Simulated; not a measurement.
# SiC (P6_3mc): Ge_Si, q = −1, part 2 of 2

How does the lattice of SiC (P6_3mc) respond to Ge_Si at charge −1, and which states lie at the filling edge? The model is a cell of 108 host atoms with 1 Si taken out and 1 Ge put in.

Plane-wave PAW DFT, r2SCAN; relaxation and single points of a defect supercell at fixed charge in a uniform background.

So far: Set-up; Relaxing the atoms, r2SCAN.

## 2. Relaxing the atoms, r2SCAN (continued)

Level of this step: plane-wave PAW DFT, r2SCAN; relaxation of all atoms of a defect supercell at fixed charge in a uniform background; PAW set soft_1.

The steps of the relaxation:

| step | energy less that of the first step (eV) | largest force component (eV/Å) |
| --- | --- | --- |
| 1 | 0.0000 | 2.3993 |
| 2 | -2.7754 | 1.1820 |
| 3 | -3.6894 | 0.0874 |
| 4 | -3.6940 | 0.0330 |
| 5 | -3.6948 | 0.0190 |

The atoms that moved most (Å, from the sites as typed, ahead of the random displacement, the mean shift of all atoms taken out):

| atom | dx | dy | dz | length |
| --- | --- | --- | --- | --- |
| C104 | -0.019 | 0.005 | -0.066 | 0.069 |
| C59 | -0.009 | -0.062 | 0.025 | 0.068 |
| C71 | -0.054 | 0.031 | 0.025 | 0.068 |
| C107 | 0.048 | 0.036 | 0.026 | 0.065 |
| Si62 | -0.021 | 0.007 | -0.019 | 0.030 |
| Si50 | -0.018 | -0.002 | -0.019 | 0.026 |
| C43 | 0.022 | -0.006 | 0.009 | 0.024 |
| C92 | -0.023 | 0.006 | 0.002 | 0.024 |

The largest force component ends at 0.0190 eV/Å, within the tolerance of 0.02 eV/Å. The energy fell by 3.69 eV, counted from the randomly displaced start.

Neighbours of Ge101 at the end:

| atom | distance (Å) |
| --- | --- |
| C71 | 1.948 |
| C59 | 1.956 |
| C107 | 1.956 |
| C104 | 1.959 |
| Si29 | 3.088 |
| Si89 | 3.089 |
| Si65 | 3.089 |
| Si5 | 3.090 |
| Si53 | 3.090 |
| Si77 | 3.090 |
| Si63 | 3.093 |
| Si98 | 3.097 |
| Si50 | 3.100 |
| Si51 | 3.106 |
| Si62 | 3.107 |
| Si99 | 3.109 |

## 3. Single point on the relaxed structure

The relaxed structure is kept and the sampling changed to a 2×2×2 shifted mesh. This run also reports how far each state near the gap is spread, and the spin density at the nuclei.

The sampling is now a 2×2×2 shifted mesh.

qm1_M1.point/input.yaml

```yaml
crystal:
  checkpoint: "../qm1_M1.relax.run"
  host: checkpoint
total_charge: -1
basis:
  ecutwfc: 500
  xc_grid: 2
hamiltonian:
  xc: r2scan
  pseudopotentials: { kind: paw, paw: { folder: soft_1 } }
kpoints:
  mp_grid: { grid: [2, 2, 2], shift: [0.5, 0.5, 0.5] }
magnetization:
  spin_polarized: true
  initial_magnetization: 1
  spin_locking: { lock_magnetization: hard }
scf:
  occupations: { method: fermi_dirac, width: 0.01 }
  max_iter: 60
output:
  forces: true
  eigenvalues: true
  charged_corrections:
    epsilon: [7.09, 7.09, 7.35]
    static_epsilon: [10.43, 10.43, 10.95]
    defect_position: [0.666667, 0.666667, 0.499722]
  eigenstates: { localisation: true }
  populations: true
  efg: {}
  band_densities: [{ bands: [v1, v1] }, { bands: [c1, c1] }]
  write_density: true
  write_potential: true
  volumetric_format: npy
checkpoint:
  read: "../qm1_M1.relax.run"
  write: "../qm1_M1.point.run"
  compress: false
  write_wavefunctions: false
  write_every: 100000
```

Run with:

```sh
dft run input.yaml --threads 4 --pin off --max-ram 15073MiB --backend cpu --events-out ev --progress --plain --runs-dir out
```

Numbers of over 12 decimals in the logs are rounded to 6 here.

The program printed:

```text
[...]
crystal.checkpoint: the structure is that of <dir>, a `relax` run, at its step 5: its result, under r2scan at a charge of -1 e; 108 atoms read, 0 with a starting moment; crystal.structure_sha256 for this input is
[...]
Crystal: 108 atoms, lattice volume = 1116.095 Å³
Basis set: ecut = 500 eV, 28399 PW (Γ), exchange–correlation on 144×144×240 points (8 copies of the dense FFT grid, shifted against one another)
Bands: 330, of which v1, the nominal top of the filled ones, is band 222 counted from 1 (221 counted from 0)
Symmetry: 1 space group operations
[...]
k-points: 4 of 8 (time reversal used)
[...]
Stability of the state it starts from, as read at its close in the collinear treatment: not read, because the mixer in use, unlike msr1, does not test its closes by its own steps (another_mixer); its run was given moments
Starting moments: Σ|m| = 1 μB on 108 of 108 sites; this step starts from the density that it was given
[...]
SCF iter   1: F=—  HF=-51782.184223 eV  |F-HF|=—  |Δ(HF+E_count)|=         —  Δρ=1.54e-3 (↑1.47e-3 ↓1.54e-3)  dr2=7.03e-2  dr2_τ=1.13e-3  dr2_m=1.91e-3  M=1.000 μB ∫|m|=1.069 μB  β_m=1.20  ethr=1.61e-5  ⟨swp⟩=10.4  Hψ=19670  notcnv=0  defer=3
[...]
spin=Collinear: Kerker preconditioning applied to the charge; magnetization (m = ρ↑ − ρ↓) channel mixes plain (no charge-response kernel on spin).
SCF iter   2: F=—  HF=-51782.198028 eV  |F-HF|=—  |Δ(HF+E_count)|=   1.38e-2  Δρ=1.09e-3 (↑1.06e-3 ↓1.09e-3)  dr2=4.02e-2  dr2_τ=1.17e-4  dr2_m=1.19e-4  M=1.000 μB ∫|m|=1.085 μB  β_m=1.20  ethr=1.59e-5  ⟨swp⟩=6.5  Hψ=4818  notcnv=0  defer=2  κ⁻¹=1.0e0(r=1)
[...]
SCF iter  12: F=-51782.200639 eV  HF=-51782.200639 eV  |F-HF|=8.15e-10  |Δ(HF+E_count)|=   2.97e-9  Δρ=3.32e-7 (↑3.20e-7 ↓3.32e-7)  dr2=2.67e-9  dr2_τ=1.98e-11  dr2_m=1.00e-10  M=1.000 μB ∫|m|=1.104 μB  ethr=4.07e-12  ⟨swp⟩=7.0  Hψ=12583  notcnv=0
SCF 1 converged in 12 iterations: F = -51782.200639 eV  dr2 = 2.67e-9
[...]
this state was not tested for a lower state beside it, because the mixer in use, unlike msr1, does not test its closes by its own steps (another_mixer; see scf.mixing.algorithm and scf.lower_state_search)
SCF converged after 12 iterations
Magnetization: 1.0000 μB (222.0000 up, 221.0000 down)
Absolute magnetization: 1.1086 μB (∫|ρ↑−ρ↓|, with the PAW one-centre terms)
[...]
Per-site moments (μB) at R_I (Å): [(0.00205563, 0.776258), (0.00203439, 0.776585), (0.0031455, 0.776673), [... 105 left out ...]
Free energy (F): -51782.200639 eV
[...]
Internal energy: -51782.196791 eV  (E = F + TS)
E sigma→0 (E₀):  -51782.198715 eV
Entropy (-TS):   -0.003849 eV (-0.036 meV/atom)
Fermi energy:    12.177821 (↑ 12.222897, ↓ 10.778620) eV
[...]
--- Forces (eV/Å), atoms counted from 1 ---
  atom   1  Si     0.00089138     0.00247659     0.01714344
  atom   2  Si     0.03011750    -0.02490902     0.00180146
  [... 2 atoms left out ...]
  atom   5  Si     0.10044250    -0.03831524     0.12322945
  [... 23 atoms left out ...]
  atom  29  Si    -0.00235904    -0.00382960     0.01132774
  [... 29 atoms left out ...]
  atom  59  C      0.03343827     0.05753399    -0.01994407
  [... 11 atoms left out ...]
  atom  71  C     -0.09035388     0.03231815    -0.07647330
  [... 5 atoms left out ...]
  atom  77  Si     0.05933557    -0.03801086     0.11331401
  [... 11 atoms left out ...]
  atom  89  Si     0.00582437     0.00121713     0.01212610
  [... 8 atoms left out ...]
  atom  98  Si     0.01531182    -0.01801590    -0.01394057
  [... 2 atoms left out ...]
  atom 101  Ge     0.06605651    -0.03618919     0.09604474
  [... 2 atoms left out ...]
  atom 104  C      0.09088775    -0.03432460    -0.06501194
  [... 2 atoms left out ...]
  atom 107  C     -0.03195580    -0.05194105    -0.02467188
  [... 1 atom left out ...]
  max |Σ_I F_I| component: 7.75e-2 eV/Å
--- PAW observables at the nuclei: V_zz in 10²¹ V/m², potentials from the cell's mean, atoms counted from 1 ---
  [... 8 lines on atoms farther from the defect left out ...]
  atom   5  Si V_zz =    -0.290380   η = 0.4325   by run symmetry: allowed
            electrostatic potential = -1361.588814 V   contact ρ = 12850.766419 e/Å³   contact ρ_s (e/Å³): all electrons +0.009914, valence +0.009492
  [... 46 lines on atoms farther from the defect left out ...]
  atom  29  Si V_zz =    +0.299903   η = 0.5310   by run symmetry: allowed
[...]
atom  59  C  V_zz =    +0.877060   η = 0.1157   by run symmetry: allowed
[...]
atom  71  C  V_zz =    +0.846487   η = 0.1001   by run symmetry: allowed
[...]
atom  77  Si V_zz =    +0.280444   η = 0.1893   by run symmetry: allowed
[...]
atom  89  Si V_zz =    +0.296960   η = 0.5182   by run symmetry: allowed
[...]
atom  98  Si V_zz =    -0.214770   η = 0.4789   by run symmetry: allowed
[...]
atom 101  Ge V_zz =    +0.268655   η = 0.2964   by run symmetry: allowed
[...]
atom 104  C  V_zz =    +1.052699   η = 0.0194   by run symmetry: allowed
[...]
atom 107  C  V_zz =    +0.889772   η = 0.0859   by run symmetry: allowed
[...]
F Makov-Payne    = n/a  (the rows are of the electrons' constant alone; dft place-levels tells what screens the charge)
[...]
--- Band table (eV; the first three rows and the last of 8) ---
[...]
[... further k-points left out ...]
--- Löwdin populations: 108 sites ---
  site symbol       q [e]    m [muB]
     0     Si      2.9420     0.0087
     1     Si      2.9421     0.0088
  [... 2 atoms left out ...]
     4     Si      2.9520     0.0092
  [... 23 atoms left out ...]
    28     Si      2.9537     0.0108
  [... 29 atoms left out ...]
    58      C      4.9365     0.0046
  [... 11 atoms left out ...]
    70      C      4.9367     0.0039
  [... 5 atoms left out ...]
    76     Si      2.9527     0.0111
  [... 11 atoms left out ...]
    88     Si      2.9537     0.0108
  [... 8 atoms left out ...]
    97     Si      2.9409     0.0087
  [... 2 atoms left out ...]
   100     Ge     13.1734     0.0082
  [... 2 atoms left out ...]
   103      C      4.9427     0.0026
  [... 2 atoms left out ...]
   106      C      4.9365     0.0047
  [... 1 atom left out ...]
  spilling = 0.010191 (of n_electrons = 443.000000)
--- Band densities, each state counted as filled ---
  window                                       electrons  max residual (eV)  cut levels
  bands: [v1, v1]                    1.000000 + 1.000000             2.9e-4           0
  bands: [c1, c1]                    1.000000 + 1.000000             2.8e-4           0
```

The job ended after 10 min (4 threads of Arm Neoverse V1, shared host; peak memory 9.3 GiB).

Under r2SCAN at a 2×2×2 shifted mesh the largest force component on this structure is 0.20 eV/Å, so it isn't at rest in these settings.

From eigenstates.tsv, first k-point; energies on the run's zero. The participation number counts the atoms that a state is spread over, of 108; bands count from 0.

| spin | band | energy (eV) | occupation | participation | largest share on | share |
| --- | --- | --- | --- | --- | --- | --- |
| down | 215 | 8.710 | 1.00 | 80.2 | C35 | 0.02 |
| down | 216 | 8.849 | 1.00 | 73.2 | C19 | 0.02 |
| down | 217 | 8.972 | 1.00 | 78.1 | C72 | 0.02 |
| down | 218 | 8.985 | 1.00 | 77.1 | C107 | 0.02 |
| down | 219 | 9.074 | 1.00 | 82.4 | C71 | 0.02 |
| down | 220 | 9.208 | 1.00 | 82.3 | C71 | 0.02 |
| down | 221 | 12.289 | 0.00 | 100.5 | Si16 | 0.02 |
| down | 222 | 12.343 | 0.00 | 101.0 | Si100 | 0.02 |
| down | 223 | 12.585 | 0.00 | 97.1 | Si27 | 0.02 |
| down | 224 | 12.627 | 0.00 | 96.5 | Si15 | 0.02 |
| down | 225 | 12.902 | 0.00 | 105.8 | Si4 | 0.01 |
| up | 215 | 8.702 | 1.00 | 80.1 | C35 | 0.02 |
| up | 216 | 8.840 | 1.00 | 73.0 | C19 | 0.02 |
| up | 217 | 8.964 | 1.00 | 78.2 | C72 | 0.02 |
| up | 218 | 8.977 | 1.00 | 77.3 | C107 | 0.02 |
| up | 219 | 9.064 | 1.00 | 82.4 | C71 | 0.02 |
| up | 220 | 9.203 | 1.00 | 82.3 | C71 | 0.02 |
| up | 221 | 12.240 | 0.16 | 100.1 | Si16 | 0.02 |
| up | 222 | 12.299 | 0.00 | 100.7 | Si100 | 0.02 |
| up | 223 | 12.534 | 0.00 | 96.7 | Si27 | 0.02 |
| up | 224 | 12.582 | 0.00 | 96.0 | Si15 | 0.02 |
| up | 225 | 12.857 | 0.00 | 105.8 | Si4 | 0.01 |

Valence electrons by atom (Löwdin), nearest atoms first, with the excess over far atoms of the same element, which can also hold differences between inequivalent host sites (the log counts sites from 0):

| atom | distance from the centre (Å) | electrons | excess |
| --- | --- | --- | --- |
| Ge101 | 0.01 | 13.173 | - |
| C107 | 1.94 | 4.937 | -0.046 |
| C71 | 1.96 | 4.937 | -0.046 |
| C59 | 1.96 | 4.936 | -0.046 |
| C104 | 1.96 | 4.943 | -0.040 |
| Si29 | 3.08 | 2.954 | 0.001 |
| Si5 | 3.08 | 2.952 | -0.001 |
| Si89 | 3.08 | 2.954 | 0.001 |

The atoms' spheres hold 0.18 of the 1 μB, none over 0.01 μB.

Isotropic hyperfine couplings from the contact spin densities (Fermi contact term with core polarisation, no dipolar part), the largest:

| atom | isotope | distance from the centre (Å) | contact spin density (e/Å³) | A (MHz) |
| --- | --- | --- | --- | --- |
| C58 | 13C | 4.77 | 0.0850 | 14.2 |
| C106 | 13C | 4.76 | 0.0847 | 14.1 |
| C81 | 13C | 5.66 | 0.0824 | 13.7 |
| C21 | 13C | 5.66 | 0.0823 | 13.7 |
| C10 | 13C | 6.44 | 0.0822 | 13.7 |
| C9 | 13C | 5.65 | 0.0818 | 13.6 |
| C84 | 13C | 8.36 | 0.0818 | 13.6 |
| C24 | 13C | 8.37 | 0.0814 | 13.6 |
| C107 | 13C | 1.94 | 0.0809 | 13.5 |
| C59 | 13C | 1.96 | 0.0806 | 13.4 |

Electrostatic potential energy in the ac plane at fractional y = 0.667, through the centre, with atoms of Si and C and Ge within 0.45 Å of it. With pseudopotentials it is smooth inside the atoms' cores, unlike the true potential.

Ten even steps from '0' (-26 eV) to '9' (13 eV), each cell a mean:
```
21589962112799851213899731
57899997557999986568999986
02798983003898971005888850
13776785115776773126766762
99877789999877799999877899
99999999999999999999999999
99988899999988899999988999
99876789999866789999766799
99877789999877889999877899
99999999999999999999999999
46898986447899976557999875
41488851321689744444798722
21589861112799853434799731
57899997558999986568999986
02898882004898971016989850
14776774115876772026766762
99876789999877789899877899
99999999999999999999999999
99988899999988899999988999
99876789999866789999766899
99877789999877889999877899
99999999999999999999999999
46899986447899985457899875
41489851331689841412788722
```
Columns run along a (9.2 Å; values clipped at the 3rd and 97th percentile), rows up along c (15.1 Å). Atoms in or near the plane, at fractional coordinates: Si at (0.00, 0.50), Si at (0.00, 0.00), C at (0.00, 0.87), C at (0.00, 0.37), Si at (0.33, 0.50), Si at (0.33, 0.00), C at (0.33, 0.87), C at (0.33, 0.37), Ge at (0.67, 0.50), Si at (0.67, 0.00), C at (0.67, 0.87), C at (0.66, 0.37).

Valence density in the ac plane at fractional y = 0.667, through the centre, with atoms of Si and C and Ge within 0.45 Å of it. It is the smooth field of the valence electrons, not physical close to the nuclei.

Ten steps, logarithmic in the rise over the least value, from '0' (0 e/Å³) to '9' (24 e/Å³), each cell a mean:
```
11110111111110111111100111
32100012332100012332100123
44211123443211124443111234
43221123443211223433211233
11111111111111111111111111
00011100000011100000011000
00122210000122210000122100
00123210000122210001222210
00011100000111100000111100
00011100000011000000011000
11112211111111112221111111
01222221001221237984212211
11110111111100126873100111
32100012332100012321000123
43211123443211124443111234
43211123443211234443211234
11111111111111111111111111
00011100000011100000011000
00122210000122210000122100
00123210000122210001222210
00011100000111100000111100
00011100000011100000011000
11112111111112111111121111
01222221001222221012222211
```
Columns run along a (9.2 Å), rows up along c (15.1 Å). Atoms in or near the plane, at fractional coordinates: Si at (0.00, 0.50), Si at (0.00, 0.00), C at (0.00, 0.87), C at (0.00, 0.37), Si at (0.33, 0.50), Si at (0.33, 0.00), C at (0.33, 0.87), C at (0.33, 0.37), Ge at (0.67, 0.50), Si at (0.67, 0.00), C at (0.67, 0.87), C at (0.66, 0.37).

From the caveats of place-levels on the r2SCAN run of this state at a 2×2×2 shifted mesh, each cut to its opening words:

- charge −1 (1 μB): it parts from the run at its places by a charge that spreads by about 3.9 Å along one vector (1.4 Å or more is wide), by its potential at epsilon [7.09, 7.09, [...]
- charge −1 (1 μB): a band-filling correction moves a carrier to the host's band edge, which changes its energy by -0.383 eV
- charge −1 (1 μB): its alignment with the host at atomic sites is doubtful: the mean over the far sites moves by -0.0856 eV from their farther parts to their nearer, more than [...]
- charge −1 (1 μB): the host's ions (past the first shell or, of a walk that freed a part, those that it held) aren't shown at rest: they stand up to 0.025 Å off their sites, 0.62 [...]
- charge −1 (1 μB): its sublattices stand up to 0.0112 Å off the host's, which by the two runs' forces adds about +0.02 eV to its energy against the host's, and moves the band [...]
- charge −1 (1 μB): its moments are held at its close (magnetization.spin_locking), by a field of 0.045 eV a Bohr magneton, and its energy and levels are of the state that this [...]
- charge −1 (1 μB): flagged: stability check not made

## 4. Results

* charge: −1
* total moment: 1.00 μB, locked in the input
* energy gained in the first finished relaxation of this state as set up: 3.69 eV, from the randomly displaced start
* largest displacement from the ideal sites: 0.07 Å
* neighbours of Ge101: C 1.95, C 1.96, C 1.96, C 1.96, Si 3.09, Si 3.09, Si 3.09, Si 3.09, Si 3.09, Si 3.09, Si 3.09, Si 3.10, Si 3.10, Si 3.11 Å
* move of Ge101 off its site: 0.01 Å
* states at the filling edge: filled in part

What this shows: At charge −1 the cell relaxes by 3.69 eV from its start (a figure that depends in part on that start) in its first finished relaxation; after the last one (r2SCAN) atoms stand up to 0.07 Å from the ideal sites. place-levels (r2SCAN) holds charge −1 at 1 μB, and puts (0/−1) at 2.40 eV (with band filling) above the valence top, with a gap of 2.37 eV. The energy fell by 3.695 eV from the randomly displaced start; against the sites as typed, C104 ends farthest off, by 0.07 Å, once the mean shift is taken out. Against a neutral run at the same places, place-levels reads the difference in charge as wide (3.86 Å where it is widest against the cell, wide from 1.39 Å); the carrier so read can be that of either run. Under r2SCAN at a 2×2×2 shifted mesh, some levels at the filling edge are filled in part, under a smearing of 0.01 eV. Under r2SCAN at a 2×2×2 shifted mesh, the place-levels run that reads this state adds a band-filling term of -0.38 eV, which it does where it finds carriers beyond a band edge of the host. Under r2SCAN the spin or a carrier reads as spread out; as far as it is, those hyperfine couplings shrink as the cell grows and aren't those of a centre alone. Limits: r2SCAN makes the gap too small and tends to spread out bound carriers; force components of up to 0.20 eV/Å remain in a run at the final settings.

[Logs are printed without paths, hosts, clocks, repeated set-up lines and the standing remarks that a program may print on its own settings, such as how far it seeks lower states.]

[Hosts, paths, dates, database ids (printed as entryN), source tags and the programs' standing remarks are cut or masked in the printed files.]

[A defect's name tells the site on which it was built; relaxed atoms can leave that site.]

[For some hosts the program warned that the k-mesh of the response run may be too coarse for force constants and the static dielectric constant; such warnings are not shown here.]
